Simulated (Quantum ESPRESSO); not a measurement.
A computed Cl K-edge spectrum of one site in a crystal of Cl and Ti, with its zero at a photon energy of about 2813.5 eV (raw 2831.4 eV, less 17.9 eV of added terms; PBEsol puts this hole about 5 eV below PBE, itself good to a few eV). Method: Quantum ESPRESSO XSpectra, PBEsol, excited-electron core hole (neutral cell) in a small cell, dipole transitions, broadening that rises with energy.

Energy from the energy zero of the input (xe0, at the border of filled and empty states); intensity scaled to a mean of 1 over the first 20 eV:

| E (eV) | intensity |
| --- | --- |
| -2.0 | 0.04 |
| -1.5 | 0.06 |
| -1.0 | 0.09 |
| -0.5 | 0.17 |
| 0.0 | 0.46 |
| 0.5 | 0.55 |
| 1.0 | 0.59 |
| 1.5 | 1.58 |
| 2.0 | 0.73 |
| 2.5 | 0.27 |
| 3.0 | 0.19 |
| 3.5 | 0.20 |
| 4.0 | 0.29 |
| 4.5 | 0.49 |
| 5.0 | 0.92 |
| 5.5 | 1.33 |
| 6.0 | 1.51 |
| 6.5 | 1.60 |
| 7.0 | 1.73 |
| 7.5 | 1.73 |
| 8.0 | 1.65 |
| 8.5 | 1.49 |
| 9.0 | 1.27 |
| 9.5 | 1.04 |
| 10.0 | 0.89 |
| 10.5 | 0.81 |
| 11.0 | 0.80 |
| 11.5 | 0.81 |
| 12.0 | 0.83 |
| 12.5 | 0.85 |
| 13.0 | 0.86 |
| 13.5 | 0.89 |
| 14.0 | 0.93 |
| 14.5 | 0.98 |
| 15.0 | 1.03 |
| 15.5 | 1.08 |
| 16.0 | 1.12 |
| 16.5 | 1.15 |
| 17.0 | 1.17 |
| 17.5 | 1.18 |
| 18.0 | 1.19 |
| 18.5 | 1.19 |
| 19.0 | 1.19 |
| 19.5 | 1.18 |
| 20.0 | 1.18 |
| 20.5 | 1.17 |
| 21.0 | 1.15 |
| 21.5 | 1.13 |
| 22.0 | 1.11 |
| 22.5 | 1.09 |
| 23.0 | 1.08 |
| 23.5 | 1.06 |
| 24.0 | 1.06 |
| 24.5 | 1.05 |
| 25.0 | 1.05 |
| 25.5 | 1.06 |
| 26.0 | 1.07 |
| 26.5 | 1.08 |
| 27.0 | 1.10 |
| 27.5 | 1.11 |
| 28.0 | 1.13 |
| 28.5 | 1.14 |
| 29.0 | 1.15 |
| 29.5 | 1.16 |
| 30.0 | 1.17 |
| 30.5 | 1.18 |
| 31.0 | 1.19 |
| 31.5 | 1.21 |
| 32.0 | 1.22 |

Q: Which coordination does this site have?

A K edge sees empty p states; the first features are Cl p mixed into the empty d states of the Ti neighbours, and the broad ones above probably into the cations' higher empty bands. It is atom 3 of TiCl3 (P-31m), with 2 Ti at 2.43 Å (bent, 94°, site symmetry m). Its main maxima below 24 eV lie at 0.3 eV (0.57), 1.6 eV (1.60), 7.2 eV (1.74) and 18.2 eV (1.19). A near-edge spectrum doesn't fix the structure by itself; it is matched against candidates. The unit cell's mesh shows no gap over 0.35 eV. That is right for a metallic compound; for a small-gap or correlated insulator it would be the fault of the functional or of the assumed magnetic order, and the hole would be screened too well. The holes are only 6.1 Å apart, so the shape is probably not converged with cell size; no larger cell was run here. The structure is a computed Materials Project entry and may be a hypothetical form.

Measured cost of the runs behind these results (PBEsol, TiCl3, 8 atoms, cutoff 52 Ry), on shared hosts:

| program | run | k-mesh | core hole | hardware | wall time |
| --- | --- | --- | --- | --- | --- |
| Quantum ESPRESSO's pw.x | SCF | 5×5×4 | – | 4 MPI ranks of Arm Neoverse V1 | 93 s |
| Quantum ESPRESSO's pw.x | SCF | 5×5×4 | XCH | 4 MPI ranks of Arm Neoverse V1 | 87 s |
| Quantum ESPRESSO's xspectra.x | a stored spectrum broadened anew | 6×6×5 | XCH | 1 thread of Arm Neoverse V1 | 8.6 s |

Each time is that of one step. Some steps read the files of earlier runs, which need not all be listed here.

[Hosts, paths, dates, database ids (printed as entryN), source tags and the programs' standing remarks are cut or masked in the printed files.]

[Lists of maxima count a maximum above −3 eV only where it reaches 4 % of the highest in the window and stands out from its surroundings by 2 % of it (1.5 % where it reaches 55 %); shoulders and weaker maxima are passed over, and of the rest the first, up to two pre-edge ones and the few strongest are named.]

[This study's Quantum ESPRESSO runs used version 7.5.]
